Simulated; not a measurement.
# MnO (Manganosite, Fm-3m): phonons up a ladder of methods, part 2 of 3

Which level is worth its cost for the vibrations of MnO (Manganosite, Fm-3m)?

DFT PBEsol+U, scalar-relativistic, plane waves, PAW (the session's first sound run).

So far. Step 6 (The orders compared): The start carried on is the antiferromagnetic, q = (0.5, 0.5, 0.5) one. Step 8 (Relaxing to small forces for the phonons): The forces vanish by symmetry and the pressure is -0.003 GPa, within the tolerances set. The cell now holds 10.99 Å³/atom. Within 0.01 Å the structure now has space group R-3m, not the Fm-3m of the start.

### Step 9. Phonons at this level, U eff Mn: 3.9 eV, level PBEsol+U, PAW

Phonons at the base level, against which the other rungs are read.

Contents of input.yaml:

```yaml
crystal:
  lattice:
    - [2.2394078322, 0.0, -2.2394078322]
    - [2.2394078322, -2.2394078322, 0.0]
    - [-2.1749729704, -2.1749729704, -4.4143808027]
  atoms:
    - { symbol: Mn, position: [0.0, 0.5, 0.5], spin: -4.64 }
    - { symbol: Mn, position: [0.0, 0.0, 0.0], spin: 4.64 }
    - { symbol: O, position: [0.5, 0.25, 0.75] }
    - { symbol: O, position: [0.5, 0.75, 0.25] }
kpoints:
  mp_grid: { grid: [12, 12, 12] }
hamiltonian:
  xc: pbesol
  hubbard: { sites: [{ species: Mn, l: d, u_eff: 3.9 }] }
scf:
  occupations: { method: gaussian, width: 0.02 }
  convergence: { dr2_threshold: 1.0e-10 }
output:
  eigenvalues: true
  populations: true
magnetization:
  spin_polarized: true
phonons:
  method: dfpt
  dielectric: true
  rigid_motions: translations
  raman: true
```

Run with:

```
$ dft run input.yaml --threads 4 --pin off --max-ram 16384MiB --backend cpu --events-out ev --progress --plain --runs-dir out
```

Numbers of over 12 decimals in the logs are rounded to 6 here.

The program printed:

```text
Error: dielectric.raman / phonons.raman: true with hamiltonian.hubbard — the second order of the response to a field, which gives the Raman tensors, holds no Hubbard term; remove raman, or drop the hubbard correction
```

The job ended after 0.02 s (4 threads of Arm Neoverse V1, shared host; peak memory 0.031 GiB).

The program refused the input before any cycle.

The program's message: “Error: dielectric.raman / phonons.raman: true with hamiltonian.hubbard — the second order of the response to a field, which gives the Raman tensors, holds no Hubbard term; remove raman, or drop the hu …”

### Step 10. Phonons at this level, U eff Mn: 3.9 eV, level PBEsol+U, PAW (run 2)

Phonons at this level's own cell.

Changes to input.yaml since step 9:

```diff
@@ -27,2 +27 @@
   rigid_motions: translations
-  raman: true
```

The program printed:

```text
[...]
Crystal: 4 atoms, lattice volume = 43.953 Å³
Basis set: ecut = 420 eV, 845 PW (Γ), exchange–correlation on 72×72×72 points (8 copies of the dense FFT grid, shifted against one another)
Bands: 31, of which v1, the nominal top of the filled ones, is band 21 counted from 1 (20 counted from 0)
Symmetry: 12 space group operations
[...]
k-points: 189 of 1728
[...]
ω (cm⁻¹)  modes    IR ((D/Å)²/amu)
[...]
263.17      1            20.7308
        289.55      1             0.0000
        475.18      1             0.0000
        512.92      1            21.5455
--- Löwdin populations: 4 sites ---
  site symbol       q [e]    m [muB]
     0     Mn     13.7756    -4.6810
     1     Mn     13.7756     4.6810
     2      O      7.0949    -0.0000
     3      O      7.0949    -0.0000
  spilling = 0.006168 (of n_electrons = 42.000000)
[key lines of the parts left out:]
SCF converged after 2 iterations
Magnetization: 0.0000 μB (21.0000 up, 21.0000 down)
Free energy (F): -8857.445069 eV
Fermi energy:    12.520902 eV
```

The job ended after 12 min (4 threads; peak memory 5.9 GiB; 45 min of CPU time).

Without the LO-TO term. Patterns of degenerate modes are one choice out of their space. The modes at Γ (shares of kinetic energy by element, %):

```
mode  frequency (cm⁻¹)  Mn %  O %
   1               0.0    77   23
   2               0.0    77   23
   3               0.0    77   23
   4             133.5   100    0
   5             133.5   100    0
   6             235.3    23   77
   7             235.3    23   77
   8             241.2     0  100
   9             241.2     0  100
  10             275.8    23   77
  11             289.6   100    0
  12             475.2     0  100
```

Displacements in mode 4 (133.5 cm⁻¹), the largest set to 1:
```
Mn1 -0.04 -0.96  1.00
Mn2  0.04  0.96 -1.00
O3   0.00  0.00  0.00
O4   0.00  0.00  0.00
```

Displacements in mode 12 (475.2 cm⁻¹), the largest set to 1:
```
Mn1  0.00  0.00  0.00
Mn2  0.00  0.00  0.00
O3   1.00  1.00  1.00
O4  -1.00 -1.00 -1.00
```

The highest mode in this list at Γ, 475.2 cm⁻¹, is mostly motion of O (100 % of the kinetic energy).

### Step 11. Relaxation at the next level, level PBEsol, PAW

The Hubbard U is taken away, to see what it did. The cell is relaxed at this level first, starting from the base cell; the level goes from PBEsol+U, PAW to PBEsol, PAW.

This step: DFT PBEsol, scalar-relativistic, plane waves, PAW.

input.yaml, the sections that differ from step 10:

```yaml
hamiltonian:
  xc: pbesol
scf:
  occupations: { method: gaussian, width: 0.02 }
output:
  forces: true
  stress: true
  eigenvalues: true
  populations: true
relax:
  adjacent_minimum: "off"
  f_tol: 0.001
  max_steps: 60
  cell: { stress_tol: 0.01 }
# crystal, kpoints, magnetization: as in step 10
# phonons: removed
```

The program printed:

```text
[...]
Crystal: 4 atoms, lattice volume = 43.953 Å³
Basis set: ecut = 420 eV, 845 PW (Γ), exchange–correlation on 48×48×72 points (8 copies of the dense FFT grid, shifted against one another)
Bands: 31, of which v1, the nominal top of the filled ones, is band 21 counted from 1 (20 counted from 0)
Symmetry: 12 space group operations
[...]
- { symbol: Mn, position: [5.551115123125783e-17, 0.0, 0.0] }
    - { symbol: O, position: [0.500000, 0.250000, 0.75] }
    - { symbol: O, position: [0.500000, 0.750000, 0.25] }
--- Löwdin populations: 4 sites ---
  site symbol       q [e]    m [muB]
     0     Mn     13.8823    -4.4002
     1     Mn     13.8823     4.4002
     2      O      6.9999     0.0000
     3      O      6.9999     0.0000
  spilling = 0.005611 (of n_electrons = 42.000000)
[key lines of the parts left out:]
SCF converged after 5 iterations
Magnetization: 0.0000 μB (21.0000 up, 21.0000 down)
Free energy (F): -8858.978305 eV
Fermi energy:    14.151630 eV
P = ⅓ Tr σ = -0.0004 GPa (-0.004 kbar)
```

It took 45 s on 4 threads; peak memory 0.64 GiB.

Relaxation path:

```
step  energy less that of the first step (eV)  largest force component (eV/Å)  pressure (GPa)  volume (Å³)
   1                                   0.0000                          0.0000           -7.83        43.95
   2                                  -0.0679                          0.0000           -2.70        42.33
   3                                  -0.0780                          0.0000            0.25        41.53
   4                                  -0.0778                          0.0000           -0.01        41.59
   5                                  -0.0778                          0.0000            0.00        41.58
  6*                                  -0.0708                          0.0000           -0.28        41.58
   7                                  -0.0713                          0.0000            0.00        41.50
  8*                                  -0.0710                          0.0000           -0.01        41.50
   9                                  -0.0710                          0.0000            0.00        41.50
 10*                                  -0.0710                          0.0000            0.00        41.50
```

Relaxation steps marked * repeat the geometry before them on a plane-wave basis chosen anew for their cell, so energy and pressure can jump there.

Forces are held to the 12 operations that the run works with; a distortion that breaks them can't arise in this run.

```
conventional cell, symmetrised  before  after  change
                         a (Å)   3.167  3.145  -0.7 %
                         b (Å)   3.167  3.145  -0.7 %
                         c (Å)   7.590  7.270  -4.2 %
              volume (Å³/atom)   10.99  10.38  -5.6 %
```

Final coordinates:

```cif
data_structure
_symmetry_space_group_name_H-M 'P 1'
_symmetry_Int_Tables_number 1
_cell_length_a 3.1445
_cell_length_b 3.1445
_cell_length_c 5.1754
_cell_angle_alpha 90.000
_cell_angle_beta 72.314
_cell_angle_gamma 60.000
_cell_volume 41.50
loop_
_atom_site_label
_atom_site_type_symbol
_atom_site_fract_x
_atom_site_fract_y
_atom_site_fract_z
_atom_site_occupancy
Mn1 Mn 0.00000 0.50000 0.50000 1
Mn2 Mn 0.00000 0.00000 0.00000 1
O3 O 0.50000 0.25000 0.75000 1
O4 O 0.50000 0.75000 0.25000 1
```

This step gave:

| Item | Value |
| --- | --- |
| absolute magnetization | 8.872 μB |
| site moments | -3.960, 3.960, 1.98e-16, -1.89e-16 μB |
| pressure | -3.63e-4 GPa |
| gap on the k-mesh | 0.8615 eV |
| volume per atom | 10.38 Å³ |
| gap by spin | 0.8615, 0.8615 eV |
| direct gap on mesh | 1.140 eV |

The volume is 10.38 Å³/atom, -5.6 % against the base level.

### Step 12. Phonons at this level, level PBEsol, PAW

Phonons at this level's own cell.

input.yaml, the sections that differ from step 11:

```yaml
crystal:
  lattice:
    - [2.2235115091, 0.0, -2.223511509]
    - [2.2235115091, -2.2235115091, 0.0]
    - [-2.0569651182, -2.0569651182, -4.2804766273]
  atoms:
    - { symbol: Mn, position: [0.0, 0.5, 0.5], spin: -4.36 }
    - { symbol: Mn, position: [0.0, 0.0, 0.0], spin: 4.36 }
    - { symbol: O, position: [0.5, 0.25, 0.75] }
    - { symbol: O, position: [0.5, 0.75, 0.25] }
output:
  eigenvalues: true
  populations: true
phonons:
  method: dfpt
  dielectric: true
  rigid_motions: translations
# kpoints, hamiltonian, scf, magnetization: as in step 11
# relax: removed
```

The program printed:

```text
[...]
Crystal: 4 atoms, lattice volume = 41.502 Å³
Basis set: ecut = 420 eV, 803 PW (Γ), exchange–correlation on 72×72×72 points (8 copies of the dense FFT grid, shifted against one another)
Bands: 31, of which v1, the nominal top of the filled ones, is band 21 counted from 1 (20 counted from 0)
Symmetry: 12 space group operations
[...]
k-points: 189 of 1728
[...]
ω (cm⁻¹)  modes    IR ((D/Å)²/amu)
[...]
227.46      1             0.0000
        228.11      1            24.5379
        423.05      1            24.9969
        431.03      1             0.0000
--- Löwdin populations: 4 sites ---
  site symbol       q [e]    m [muB]
     0     Mn     13.8823    -4.4002
     1     Mn     13.8823     4.4002
     2      O      6.9999     0.0000
     3      O      6.9999     0.0000
  spilling = 0.005611 (of n_electrons = 42.000000)
[key lines of the parts left out:]
SCF converged after 3 iterations
Magnetization: 0.0000 μB (21.0000 up, 21.0000 down)
Free energy (F): -8858.978305 eV
Fermi energy:    14.151630 eV
```

Elapsed: 6.1 min, on 4 threads; peak memory 4.6 GiB; 24 min of CPU time.

Without the LO-TO term. Patterns of degenerate modes are one choice out of their space. Modes at Γ, with each element's share of the kinetic energy:

```
mode  frequency (cm⁻¹)  Mn %  O %
   1               0.0    77   23
   2               0.0    77   23
   3               0.0    77   23
   4              20.1    23   77
   5              20.1    23   77
   6              88.4   100    0
   7              88.4   100    0
   8             155.7     0  100
   9             155.7     0  100
  10             227.5   100    0
  11             281.0    23   77
  12             431.0     0  100
```

Displacements in mode 4 (20.1 cm⁻¹), the largest set to 1:
```
Mn1 -0.29  0.11  0.18
Mn2 -0.29  0.11  0.18
O3   1.00 -0.38 -0.62
O4   1.00 -0.38 -0.62
```

Displacements in mode 6 (88.4 cm⁻¹), the largest set to 1:
```
Mn1 -1.00  0.42  0.58
Mn2  1.00 -0.42 -0.58
O3   0.00  0.00  0.00
O4   0.00  0.00  0.00
```

The highest optical mode at the zone centre (no LO-TO term) is 431.0 cm⁻¹, -44.2 cm⁻¹ against the base run, at a volume -5.6 % from the base. Acoustic zeros apart, the lowest mode solved is real, 20.1 cm⁻¹.

### Step 13. Relaxation at the next level, level LDA+U, PAW, U eff Mn: 3.9 eV

LDA is the simplest rung. It overbinds, so a smaller cell is to be expected. The cell is relaxed at this level first, starting from the base cell; the level goes from PBEsol+U, PAW to LDA+U, PAW.

This step: DFT LDA+U, scalar-relativistic, plane waves, PAW.

Contents of input.yaml:

```yaml
crystal:
  lattice:
    - [2.2394078322, 0.0, -2.2394078322]
    - [2.2394078322, -2.2394078322, 0.0]
    - [-2.1749729704, -2.1749729704, -4.4143808027]
  atoms:
    - { symbol: Mn, position: [0.0, 0.5, 0.5], spin: -4.64 }
    - { symbol: Mn, position: [0.0, 0.0, 0.0], spin: 4.64 }
    - { symbol: O, position: [0.5, 0.25, 0.75] }
    - { symbol: O, position: [0.5, 0.75, 0.25] }
kpoints:
  mp_grid: { grid: [12, 12, 12] }
hamiltonian:
  xc: lda
  hubbard: { sites: [{ species: Mn, l: d, u_eff: 3.9 }] }
scf:
  occupations: { method: gaussian, width: 0.02 }
output:
  forces: true
  stress: true
  eigenvalues: true
  populations: true
magnetization:
  spin_polarized: true
relax:
  adjacent_minimum: "off"
  f_tol: 0.001
  max_steps: 60
  cell: { stress_tol: 0.01 }
```

The program printed:

```text
[...]
Crystal: 4 atoms, lattice volume = 43.953 Å³
Basis set: ecut = 420 eV, 845 PW (Γ)
Bands: 31, of which v1, the nominal top of the filled ones, is band 21 counted from 1 (20 counted from 0)
Symmetry: 12 space group operations
[...]
k-points: 189 of 1728
[...]
Starting moments: Σ|m| = 9.28 μB on 2 of 4 sites
[...]
- { symbol: Mn, position: [0.0, 0.0, 0.0] }
    - { symbol: O, position: [0.5, 0.250000, 0.750000] }
    - { symbol: O, position: [0.5, 0.750000, 0.25] }
--- Löwdin populations: 4 sites ---
  site symbol       q [e]    m [muB]
     0     Mn     13.8017    -4.6309
     1     Mn     13.8017     4.6309
     2      O      7.0734     0.0000
     3      O      7.0734     0.0000
  spilling = 0.005948 (of n_electrons = 42.000000)
[key lines of the parts left out:]
SCF converged after 4 iterations
Magnetization: 0.0000 μB (21.0000 up, 21.0000 down)
Free energy (F): -8790.484640 eV
Fermi energy:    13.160395 eV
P = ⅓ Tr σ = -0.0003 GPa (-0.003 kbar)
```

The job ended after 40 s (4 threads; peak memory 0.77 GiB).

Step by step:

```
step  energy less that of the first step (eV)  largest force component (eV/Å)  pressure (GPa)  volume (Å³)
   1                                   0.0000                          0.0000           -6.34        43.95
   2                                  -0.0390                          0.0000           -1.56        42.66
   3                                  -0.0431                          0.0000            0.10        42.24
   4                                  -0.0430                          0.0000            0.00        42.27
  5*                                  -0.0359                          0.0000           -0.28        42.27
   6                                  -0.0363                          0.0000            0.00        42.20
  7*                                  -0.0360                          0.0000           -0.01        42.20
   8                                  -0.0360                          0.0000            0.00        42.20
  9*                                  -0.0360                          0.0000            0.00        42.20
```

Relaxation steps marked * repeat the geometry before them on a plane-wave basis chosen anew for their cell, so energy and pressure can jump there.

The run keeps the 12 symmetry operations that it works with, so distortions that break them were not tested.

```
conventional cell, symmetrised  before  after  change
                         a (Å)   3.167  3.125  -1.3 %
                         b (Å)   3.167  3.125  -1.3 %
                         c (Å)   7.590  7.482  -1.4 %
              volume (Å³/atom)   10.99  10.55  -4.0 %
```

The volume is 10.55 Å³/atom, -4.0 % against the base level.

The cell shrank by 4.0 % in volume.

### Step 14. Phonons at this level, U eff Mn: 3.9 eV, level LDA+U, PAW

Phonons at this level's own cell.

input.yaml, the sections that differ from step 13:

```yaml
crystal:
  lattice:
    - [2.2100009919, 0.0, -2.2100009919]
    - [2.2100009919, -2.2100009919, 0.0]
    - [-2.1433362424, -2.1433362424, -4.3533372343]
  atoms:
    - { symbol: Mn, position: [0.0, 0.5, 0.5], spin: -4.58 }
    - { symbol: Mn, position: [0.0, 0.0, 0.0], spin: 4.58 }
    - { symbol: O, position: [0.5, 0.25, 0.75] }
    - { symbol: O, position: [0.5, 0.75, 0.25] }
scf:
  occupations: { method: gaussian, width: 0.02 }
  convergence: { dr2_threshold: 1.0e-10 }
output:
  eigenvalues: true
  populations: true
phonons:
  method: dfpt
  dielectric: true
  rigid_motions: translations
  raman: true
# kpoints, hamiltonian, magnetization: as in step 13
# relax: removed
```

The program printed:

```text
Error: dielectric.raman / phonons.raman: true with hamiltonian.hubbard — the second order of the response to a field, which gives the Raman tensors, holds no Hubbard term; remove raman, or drop the hubbard correction
```

Run time: 0.02 s. Hardware: 4 threads; peak memory 0.031 GiB.

The input was rejected at the start.

The program's message: “Error: dielectric.raman / phonons.raman: true with hamiltonian.hubbard — the second order of the response to a field, which gives the Raman tensors, holds no Hubbard term; remove raman, or drop the hu …”

### Step 15. Phonons at this level, U eff Mn: 3.9 eV, level LDA+U, PAW (run 2)

Phonons at this level's own cell.

Changes to input.yaml since step 14:

```diff
@@ -27,2 +27 @@
   rigid_motions: translations
-  raman: true
```

The program printed:

```text
[...]
Crystal: 4 atoms, lattice volume = 42.199 Å³
Basis set: ecut = 420 eV, 821 PW (Γ), exchange–correlation on 72×72×72 points (8 copies of the dense FFT grid, shifted against one another)
Bands: 31, of which v1, the nominal top of the filled ones, is band 21 counted from 1 (20 counted from 0)
Symmetry: 12 space group operations
[...]
k-points: 189 of 1728
[...]
ω (cm⁻¹)  modes    IR ((D/Å)²/amu)
[...]
279.49      1            20.6527
        292.79      1             0.0000
        488.56      1             0.0000
        524.61      1            21.5570
--- Löwdin populations: 4 sites ---
  site symbol       q [e]    m [muB]
     0     Mn     13.8017    -4.6309
     1     Mn     13.8017     4.6309
     2      O      7.0734     0.0000
     3      O      7.0734     0.0000
  spilling = 0.005948 (of n_electrons = 42.000000)
[key lines of the parts left out:]
SCF converged after 2 iterations
Magnetization: 0.0000 μB (21.0000 up, 21.0000 down)
Free energy (F): -8790.484641 eV
Fermi energy:    13.160394 eV
```

The job ended after 11 min (4 threads; peak memory 5.4 GiB).

Without the LO-TO term. Patterns of degenerate modes are one choice out of their space. The modes at Γ (shares of kinetic energy by element, %):

```
mode  frequency (cm⁻¹)  Mn %  O %
   1               0.0    77   23
   2               0.0    77   23
   3               0.0    77   23
   4             136.7   100    0
   5             136.7   100    0
   6             244.3    23   77
   7             244.3    23   77
   8             253.6     0  100
   9             253.6     0  100
  10             292.8   100    0
  11             295.2    23   77
  12             488.6     0  100
```

The highest optical mode at the zone centre (no LO-TO term) is 488.6 cm⁻¹, +13.4 cm⁻¹ against the base run, at a volume -4.0 % from the base. Acoustic zeros apart, the lowest mode solved is real, 137 cm⁻¹.

[end of part 2 of 3]

[Logs are printed without paths, hosts, clocks, repeated set-up lines and the standing remarks that a program may print on its own settings, such as how far it seeks lower states.]

[Hosts, paths, dates, database ids (printed as entryN), source tags and the programs' standing remarks are cut or masked in the printed files.]
